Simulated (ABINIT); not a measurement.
# Ag (Silver): heat capacity C_V against temperature, fitted and tested on a withheld row

System: Ag (Silver), 1 Ag in the cell, space group Fm-3m. Cell as run: a = 2.830, b = 2.830, c = 2.830 Å, angles 60.0, 60.0, 60.0°, 1 atoms. From the study “Ag (Silver): electron-phonon coupling”.

Method: DFT LDA, scalar-relativistic, plane waves, PseudoDojo norm-conserving pseudopotentials (ABINIT 10.8.3). Settings shared by all rows: cutoff 39 Ha, 12×12×12 k-mesh, nonlocal form Legendre, Gaussian occupations, smearing width 0.01 Ha, 4×4×4 q-mesh, DOS mesh 19×19×19. These meshes don't fix the electron-phonon coupling of Ag (Silver): λ on the q mesh runs from 0.075 to 0.17 with the way of summing, weak coupling throughout. The base run prints -0.74 GPa, mostly the error of a finite basis; the relaxation, with a smoothed and higher cutoff, had brought the cell to rest. These are harmonic frequencies at zero temperature: anharmonic shifts and linewidths and thermal expansion are left out.

Harmonic thermodynamic functions per atom, summed over the density of states scaled to three modes an atom; melting is ignored.

Computed values, one withheld:

```tsv
temperature (K)	heat capacity C_V (J/mol-atom/K)
0	0.00
50	10.60
100	19.30
200	23.31
300	24.19
400	24.52
500	?
600	24.75
700	24.80
800	24.84
900	24.86
1000	24.87
```

Q: Choose a law, fit it, and give the withheld heat capacity C_V (temperature = 500 K).

**Law.** At high temperature the harmonic heat capacity approaches 3R as C_V = 3R (1 − Θ²/20T² + b/T⁴), a parabola in 1/T², with Θ the second-moment Debye temperature. Only rows above 0.85 × 3R are used. In symbols, C_V = c0 + c1 w + c2 w², w = 10⁴/T², with heat capacity C_V in J/mol-atom/K.

**Fit.** Least squares on 8 rows gives c0 = 24.9434, c1 = -6.9393 and c2 = 1.6189.

```tsv
temperature (K)	w	computed	fit	computed − fit
200	0.25	23.31	23.310	0.000
300	0.11111	24.19	24.192	-0.002
400	0.0625	24.52	24.516	0.004
600	0.027778	24.75	24.752	-0.002
700	0.020408	24.80	24.802	-0.002
800	0.015625	24.84	24.835	0.005
900	0.012346	24.86	24.858	0.002
1000	0.01	24.87	24.874	-0.004
```

The intercept, 24.94, stands against 3R = 24.94 J/(mol K). From the linear term, Θ = √(−20 × 10⁴ c1 / c0) = 236 K.

**Prediction.** At temperature = 500 K, w = 0.04, so the law predicts 24.668 J/mol-atom/K. The computed value is 24.67 J/mol-atom/K, within one unit of its last digit of the prediction. The row lies between fitted rows, so this is an interpolation. The miss is of the size of the rounding of the printed values.

Wall times in the study that this comes from, which may hold more runs than are used here (ABINIT, LDA, Ag, 1 atom, k-mesh 12×12×12, cutoff 39 Ha), on shared hosts:

| run | q-mesh | hardware | wall time |
| --- | --- | --- | --- |
| single point | – | 16 MPI ranks of Arm Neoverse V2 | 3.4 s |
| phonons by linear response | 4×4×4 | 16 MPI ranks of Arm Neoverse V2 | 8 min |
| phonon density of states | 4×4×4 | 1 thread of Arm Neoverse V2 | 0.64 s |

Each time is that of one step. Some steps read the files of earlier runs, which need not all be listed here.

[Host names and launcher messages were left out of these logs when they were recorded.]

[Logs are printed without paths, hosts, clocks, repeated set-up lines and the standing remarks that a program may print on its own settings, such as how far it seeks lower states.]

[Hosts, paths, dates, database ids (printed as entryN), source tags and the programs' standing remarks are cut or masked in the printed files.]
